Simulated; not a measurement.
Two G0W0 runs on ZrO2 (P4_2/nmc).

Symmetry: P4_2/nmc, No. 137, tetragonal system. The conventional cell has a = 3.596 Å, b = 3.596 Å, c = 5.177 Å, α = 90.00°, β = 90.00°, γ = 90.00°. Zr has 8 O at 2.08 to 2.37 Å nearest. Nearest to O lie 4 Zr at 2.08 to 2.37 Å. Farther neighbours and most contacts between anions are not listed.

```cif
data_structure
_symmetry_space_group_name_H-M 'P 1'
_symmetry_Int_Tables_number 1
_cell_length_a 3.5961
_cell_length_b 3.5961
_cell_length_c 5.1770
_cell_angle_alpha 90.000
_cell_angle_beta 90.000
_cell_angle_gamma 90.000
_cell_volume 66.95
loop_
_atom_site_label
_atom_site_type_symbol
_atom_site_fract_x
_atom_site_fract_y
_atom_site_fract_z
_atom_site_occupancy
Zr1 Zr 0.00000 0.00000 0.00000 1
Zr2 Zr 0.50000 0.50000 0.50000 1
O3 O 0.00000 0.50000 0.20300 1
O4 O 0.00000 0.50000 0.70300 1
O5 O 0.50000 0.00000 0.29700 1
O6 O 0.50000 0.00000 0.79700 1
```

The cell and positions come from the Crystallography Open Database and are kept as given unless a step says otherwise. This is not the form that ZrO2 usually takes at ambient conditions.

The first (start PBE, 6×6×4 mesh, 246 empty bands, screening to 138 eV, PAW set soft_1 files; 1 × NVIDIA H100 80GB HBM3 (shared by 6 runs) with 3 threads of AMD EPYC 7R13 (Zen 3), shared host) gave, on its mesh: starting gap 4.03 eV, G0W0 gap 5.50 eV, RPA ε∞ (mean) 5.32, 44 s.

**Question.** The second changes files from PAW set soft_1 to hard PAW. What does it give?

It gave: starting gap 4.03 eV, G0W0 gap 5.51 eV, RPA ε∞ (mean) 5.32, 85 s. The G0W0 gap moves by +0.01 eV, −0.01 eV from the start and +0.01 eV from the correction. Σc changes by −0.03 eV at the valence top and −0.01 eV at the conduction bottom, and Σx − Vxc between them by +0.0004 eV.

Limits: not at the basis limit; no spin-orbit coupling.

[Paths, hosts, dates, memory and timing lines, banners, echoed tables and standing remarks are left out of the program output.]

[Logs are printed without paths, hosts, clocks, repeated set-up lines and the standing remarks that a program may print on its own settings, such as how far it seeks lower states.]

[Runs of the session that timed out or met a known fault of the program may be left out.]

[Cells called generated may have been cut or substituted from an entry of the Crystallography Open Database or the Materials Project.]

[Hosts, paths, dates, database ids (printed as entryN), source tags and the programs' standing remarks are cut or masked in the printed files.]
